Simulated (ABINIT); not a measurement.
# Li2O (Fm-3m): G0W0 in ABINIT against the bands in the screening

Wanted: the cheapest bands in the screening that holds the gap of Li2O (Fm-3m).

Method: LDA and many-body steps on it, plane waves, in ABINIT 10.8.3.

### Step 1. The starting structure

The structure is cubic, space group Fm-3m (No. 225). The conventional cell has a = 4.610 Å, b = 4.610 Å, c = 4.610 Å, α = 90.00°, β = 90.00°, γ = 90.00°. Nearest to Li lie 4 O at 2.00 Å. Nearest to O lie 8 Li at 2.00 Å. Farther neighbours and most contacts between anions are not listed.

The cell and positions come from the Crystallography Open Database and are kept as given unless a step says otherwise.

### Step 2. Screening, 4×4×4 mesh, 14 bands, screening to 130.6 eV

This step: ABINIT 10.8.3; RPA screening on LDA, plane waves, norm-conserving pseudopotentials.

The RPA dielectric matrix is built and inverted for each q.

Input file run.abi:

```
acell 3*1.0 Angstrom
rprim 
  0.000000000000 2.305000000000 2.305000000000
  2.305000000000 0.000000000000 2.305000000000
  2.305000000000 2.305000000000 0.000000000000
ntypat 2
znucl 3 8
natom 3
typat 1 1 2
xred 
  0.250000000000 0.250000000000 0.250000000000
  0.750000000000 0.750000000000 0.750000000000
  0.000000000000 0.000000000000 0.000000000000
pp_dirpath "pseudos"
pseudos "Li.upf, O.upf"
ecut 36
ngkpt 4 4 4
nshiftk 1
shiftk 0 0 0
kptopt 1
chksymbreak 0
istwfk *1
occopt 1
irdwfk 1
optdriver 3
nband 14
ecuteps 4.8
inclvkb 2
awtr 1
symchi 1
indata_prefix "in"
outdata_prefix "out"
tmpdata_prefix "tmp"
```

Launch:

```
> OMP_NUM_THREADS=1 mpirun -n 4 abinit run.abi > log
```

What it wrote:

```text
.Version 10.8.3 of ABINIT. v10.8.2 released Aug 2026.

 Symmetries : space group Fm -3 m (#225); Bravais cF (face-center cubic)
[... echo of the input left out ...]
== DATASET  1 ==================================================================
-   mpi_nproc: 4, omp_nthreads: 1 (-1 if OMP is not activated)

--- !DatasetInfo
iteration_state: {dtset: 1, }
dimensions: {natom: 3, nkpt: 8, mband: 14, nsppol: 1, nspinor: 1, nspden: 1, mpw: 1724, }
cutoff_energies: {ecut:  36.0, pawecutdg:  -1.0, }
electrons: {nelect:   1.20000000E+01, charge:   0.00000000E+00, occopt:   1.00000000E+00, tsmear:   1.00000000E-02, }

 SCREENING: Calculation of the susceptibility and dielectric matrices

 Based on a program developped by R.W. Godby, V. Olevano, G. Onida, and L. Reining.
 Incorporated in ABINIT by V. Olevano, G.-M. Rignanese, and M. Torrent.
.Using double precision arithmetic ; gwpc =  8

[... cell and pseudopotentials left out ...]
--------------------------------------------------------------------------------

 ==== K-mesh for the wavefunctions ====
 Number of points in the irreducible wedge :     8
[... list of points left out ...]
 Together with 48 symmetry operations and time-reversal symmetry
 yields    64 points in the full Brillouin Zone.

 ==== Q-mesh for the screening function ====
 Number of points in the irreducible wedge :     8
[... list of points left out ...]
 Together with 48 symmetry operations and time-reversal symmetry
 yields    64 points in the full Brillouin Zone.

 setmesh: FFT mesh size selected  =    24x   24x   24
          total number of points  =        13824

 vcoul_init : cutoff-mode = AUXILIARY_FUNCTION
 q-points for optical limit:   1
     1)      0.000010    0.000020    0.000030

- screening: taking advantage of time-reversal symmetry
- Maximum band index for partially occupied states nbvw = 6
- Remaining bands to be divided among processors   nbcw = 8
- Number of bands treated by each node ~2

 Number of electrons calculated from density =   12.0000; Expected =   12.0000
 average of density, n =  0.072601
 r_s =    1.4870
 omega_plasma =   25.9912 [eV]

 calculating chi0 at frequencies [eV] :
  1    0.000000E+00    0.000000E+00
  2    0.000000E+00    2.599121E+01

--------------------------------------------------------------------------------
  q-point number  1        q = ( 0.000000, 0.000000, 0.000000) [r.l.u.]
--------------------------------------------------------------------------------
[... chi0 elements left out ...]
 For q-point:  0.000010 0.000020 0.000030
  dielectric constant =   2.7829
  dielectric constant without local fields =   2.9661

  Average fulfillment of the sum rule on Im[epsilon] for q-point    1 :     14.16  [%]
[... wings left out ...]
  q-point number  2        q = ( 0.250000, 0.000000, 0.000000) [r.l.u.]
--------------------------------------------------------------------------------
[... chi0 elements left out ...]
  Average fulfillment of the sum rule on Im[epsilon] for q-point    2 :     38.22  [%]

 [... 6 further q-points ...]
```

Run time: 2 s. Hardware: 4 MPI ranks of Intel Xeon 6975P-C (Granite Rapids), shared host; peak memory 0.09 GiB.

Numbers from this step:

```yaml
eps_infinity_with_local_fields_on_this_mesh_along_the_program_s_q_direction: 2.783
the_same_without_local_fields: 2.966
plasma_frequency: 25.99 eV
plane_waves_in_the_screening_matrix: 65
```

Local fields lower ε∞ by 6 %. On a Γ-centred mesh this coarse the value itself is usually too large, while a short band sum pulls it down.

### Step 3. 14 bands

The self-energy is evaluated for the states that the input lists, and the levels follow from it, in one-shot runs by the linearised quasiparticle equation.

This step: G0W0 on LDA, plane waves, norm-conserving pseudopotentials.

Changes to run.abi since step 2:

```diff
@@ -24,8 +24,17 @@
 irdwfk 1
-optdriver 3
-nband 14
+optdriver 4
+nband 24
+gwcalctyp 0
+ecutsigx 36
+symsigma 1
+nkptgw 2
+kptgw 
+  0.0000000000 0.0000000000 0.0000000000
+  0.5000000000 0.5000000000 0.0000000000
+bdgw 
+  4 10
+  5 9
 ecuteps 4.8
-inclvkb 2
-awtr 1
-symchi 1
+irdscr 1
+ppmodel 1
 indata_prefix "in"
```

What it wrote:

```text
.Version 10.8.3 of ABINIT. v10.8.2 released Aug 2026.

 Symmetries : space group Fm -3 m (#225); Bravais cF (face-center cubic)
[... echo of the input left out ...]
== DATASET  1 ==================================================================
-   mpi_nproc: 4, omp_nthreads: 1 (-1 if OMP is not activated)

--- !DatasetInfo
iteration_state: {dtset: 1, }
dimensions: {natom: 3, nkpt: 8, mband: 24, nsppol: 1, nspinor: 1, nspden: 1, mpw: 1724, }
cutoff_energies: {ecut:  36.0, pawecutdg:  -1.0, }
electrons: {nelect:   1.20000000E+01, charge:   0.00000000E+00, occopt:   1.00000000E+00, tsmear:   1.00000000E-02, }

 SIGMA: Calculation of the GW corrections

 Based on a program developped by R.W. Godby, V. Olevano, G. Onida, and L. Reining.
 Incorporated in ABINIT by V. Olevano, G.-M. Rignanese, and M. Torrent.
.Using double precision arithmetic ; gwpc =  8

[... cell and pseudopotentials left out ...]
--------------------------------------------------------------------------------

 ==== K-mesh for the wavefunctions ====
 Number of points in the irreducible wedge :     8
[... list of points left out ...]
 Together with 48 symmetry operations and time-reversal symmetry
 yields    64 points in the full Brillouin Zone.

 ==== Q-mesh for screening function ====
 Number of points in the irreducible wedge :     8
[... list of points left out ...]
 Together with 48 symmetry operations and time-reversal symmetry
 yields    64 points in the full Brillouin Zone.

 vcoul_init : cutoff-mode = AUXILIARY_FUNCTION
 q-points for optical limit:   1
     1)      0.000010    0.000020    0.000030
 setmesh: FFT mesh size selected  =    36x   36x   36
          total number of points  =        46656

 Number of electrons calculated from density =   12.0000; Expected =   12.0000
 average of density, n =  0.072601
 r_s =    1.4870
 omega_plasma =   25.9912 [eV]

 === KS Band Gaps ===
  >>>> For spin  1
   Minimum direct gap =   5.3066 [eV], located at k-point      :   0.0000  0.0000  0.0000
   Fundamental gap    =   4.8404 [eV], Top of valence bands at :   0.0000  0.0000  0.0000
                                       Bottom of conduction at :   0.5000  0.5000  0.0000
 SIGMA fundamental parameters:
 PLASMON POLE MODEL  1
 number of plane-waves for SigmaX                 1687
 number of plane-waves for SigmaC and W             65
 number of plane-waves for wavefunctions          1687
 number of bands                                    24
 number of independent spin polarizations            1
 number of spinorial components                      1
 number of k-points in IBZ                           8
 number of q-points in IBZ                           8
 number of symmetry operations                      48
 number of k-points in BZ                           64
 number of q-points in BZ                           64
 number of frequencies for dSigma/dE                 9
 frequency step for dSigma/dE [eV]                0.25
 number of omega for Sigma on real axis              0
 max omega for Sigma on real axis  [eV]           0.00
 zcut for avoiding poles [eV]                     0.10

 EPSILON^-1 parameters (SCR file):
 dimension of the eps^-1 matrix on file             65
 dimension of the eps^-1 matrix used                65
 number of plane-waves for wavefunctions          1687
 number of bands                                    14
 number of q-points in IBZ                           8
 number of frequencies                               2
 number of real frequencies                          1
 number of imag frequencies                          1

 matrix elements of self-energy operator (all in [eV])

 Perturbative Calculation

--- !SelfEnergy_ee
iteration_state: {dtset: 1, }
kpoint     : [   0.000,    0.000,    0.000, ]
spin       : 1
KS_gap     :    5.307
QP_gap     :    7.945
Delta_QP_KS:    2.638
data: !SigmaeeData |
     Band     E0 <VxcDFT>   SigX SigC(E0)      Z dSigC/dE  Sig(E)    E-E0       E
        4   0.575 -19.074 -24.686   4.372   0.783  -0.277 -20.046  -0.972  -0.397
        5   0.575 -19.074 -24.686   4.372   0.783  -0.277 -20.046  -0.972  -0.397
        6   0.575 -19.074 -24.686   4.372   0.783  -0.277 -20.046  -0.972  -0.397
        7   5.882 -10.964  -6.079  -2.910   0.844  -0.185  -9.298   1.666   7.548
        8  12.234  -9.780  -3.533  -3.279   0.856  -0.169  -7.240   2.540  14.774
        9  12.234  -9.780  -3.533  -3.279   0.856  -0.169  -7.240   2.540  14.774
[...]
--- !SelfEnergy_ee
iteration_state: {dtset: 1, }
kpoint     : [   0.500,    0.500,    0.000, ]
spin       : 1
KS_gap     :    6.272
QP_gap     :    9.083
Delta_QP_KS:    2.811
data: !SigmaeeData |
     Band     E0 <VxcDFT>   SigX SigC(E0)      Z dSigC/dE  Sig(E)    E-E0       E
[...]
7   5.416  -8.711  -3.876  -2.880   0.856  -0.168  -7.037   1.675   7.090
        8  13.891 -12.976  -5.959  -3.803   0.804  -0.243 -10.391   2.584  16.476
        9  13.891 -12.976  -5.959  -3.803   0.804  -0.243 -10.391   2.584  16.476

== END DATASET(S) ==============================================================
================================================================================

 -outvars: echo values of variables after computation  --------
           etotal      0.0000000000E+00
            nband          24
             nkpt           8
          spgroup         225
 [... the other variables as echoed above ...]

 Calculation completed.
```

The job ended after 2 s (4 MPI ranks; peak memory 0.13 GiB).

This step gave:

- G0W0 gap on the points computed: 7.487 eV
- starting gap on the mesh: 4.840 eV
- k of the valence top: 0, 0, 0
- k of the conduction bottom: 0.5, 0.5, 0
- Z at the valence top: 0.783
- Z at the conduction bottom: 0.856
- least direct G0W0 gap on the computed points: 7.945 eV

The gap on the mesh goes from 4.84 eV to 7.49 eV, a correction of +2.65 eV.

### Step 4. Screening, 4×4×4 mesh, 24 bands, screening to 130.6 eV

This step: RPA screening on LDA, plane waves, norm-conserving pseudopotentials.

Changes to run.abi since step 3:

```diff
@@ -24,17 +24,8 @@
 irdwfk 1
-optdriver 4
+optdriver 3
 nband 24
-gwcalctyp 0
-ecutsigx 36
-symsigma 1
-nkptgw 2
-kptgw 
-  0.0000000000 0.0000000000 0.0000000000
-  0.5000000000 0.5000000000 0.0000000000
-bdgw 
-  4 10
-  5 9
 ecuteps 4.8
-irdscr 1
-ppmodel 1
+inclvkb 2
+awtr 1
+symchi 1
 indata_prefix "in"
```

What it wrote:

```text
.Version 10.8.3 of ABINIT. v10.8.2 released Aug 2026.

 Symmetries : space group Fm -3 m (#225); Bravais cF (face-center cubic)
[... echo of the input left out ...]
== DATASET  1 ==================================================================
-   mpi_nproc: 4, omp_nthreads: 1 (-1 if OMP is not activated)

--- !DatasetInfo
iteration_state: {dtset: 1, }
dimensions: {natom: 3, nkpt: 8, mband: 24, nsppol: 1, nspinor: 1, nspden: 1, mpw: 1724, }
cutoff_energies: {ecut:  36.0, pawecutdg:  -1.0, }
electrons: {nelect:   1.20000000E+01, charge:   0.00000000E+00, occopt:   1.00000000E+00, tsmear:   1.00000000E-02, }

 SCREENING: Calculation of the susceptibility and dielectric matrices

 Based on a program developped by R.W. Godby, V. Olevano, G. Onida, and L. Reining.
 Incorporated in ABINIT by V. Olevano, G.-M. Rignanese, and M. Torrent.
.Using double precision arithmetic ; gwpc =  8

[... cell and pseudopotentials left out ...]
--------------------------------------------------------------------------------

 ==== K-mesh for the wavefunctions ====
 Number of points in the irreducible wedge :     8
[... list of points left out ...]
 Together with 48 symmetry operations and time-reversal symmetry
 yields    64 points in the full Brillouin Zone.

 ==== Q-mesh for the screening function ====
 Number of points in the irreducible wedge :     8
[... list of points left out ...]
 Together with 48 symmetry operations and time-reversal symmetry
 yields    64 points in the full Brillouin Zone.

 setmesh: FFT mesh size selected  =    24x   24x   24
          total number of points  =        13824

 vcoul_init : cutoff-mode = AUXILIARY_FUNCTION
 q-points for optical limit:   1
     1)      0.000010    0.000020    0.000030

- screening: taking advantage of time-reversal symmetry
- Maximum band index for partially occupied states nbvw = 6
- Remaining bands to be divided among processors   nbcw = 18
- Number of bands treated by each node ~4

 Number of electrons calculated from density =   12.0000; Expected =   12.0000
 average of density, n =  0.072601
 r_s =    1.4870
 omega_plasma =   25.9912 [eV]

 calculating chi0 at frequencies [eV] :
  1    0.000000E+00    0.000000E+00
  2    0.000000E+00    2.599121E+01

--------------------------------------------------------------------------------
  q-point number  1        q = ( 0.000000, 0.000000, 0.000000) [r.l.u.]
--------------------------------------------------------------------------------
[... chi0 elements left out ...]
 For q-point:  0.000010 0.000020 0.000030
  dielectric constant =   2.8197
  dielectric constant without local fields =   3.0526

  Average fulfillment of the sum rule on Im[epsilon] for q-point    1 :     31.96  [%]
[... wings left out ...]
  q-point number  2        q = ( 0.250000, 0.000000, 0.000000) [r.l.u.]
--------------------------------------------------------------------------------
[... chi0 elements left out ...]
  Average fulfillment of the sum rule on Im[epsilon] for q-point    2 :     55.36  [%]

 [... 6 further q-points ...]
```

Wall time 2.8 s (4 MPI ranks); peak memory 0.1 GiB; 10 s of CPU time.

This step gave:

```
ε∞ with local fields, on this mesh, along the program's q direction : 2.820
the same without local fields                                       : 3.053
plasma frequency                                                    : 25.99 eV
plane waves in the screening matrix                                 : 65
```

(Continued in part 2 of 2.)

[Paths, hosts, dates, memory and timing lines, banners, echoed tables and standing remarks are left out of the program output.]

[Logs are printed without paths, hosts, clocks, repeated set-up lines and the standing remarks that a program may print on its own settings, such as how far it seeks lower states.]

[Runs of the session that timed out or met a known fault of the program may be left out.]

[Hosts, paths, dates, database ids (printed as entryN), source tags and the programs' standing remarks are cut or masked in the printed files.]

[G0W0 gaps are taken among the corrected bands and points alone; a level outside them can change the order at an edge.]

[Where the unnamed code stands beside ABINIT at settings called matched, ABINIT's density can come from a denser mesh and the files from another edition; pairs whose starting gaps differed by over 0.03 eV were left out, so agreement reads better than it is.]
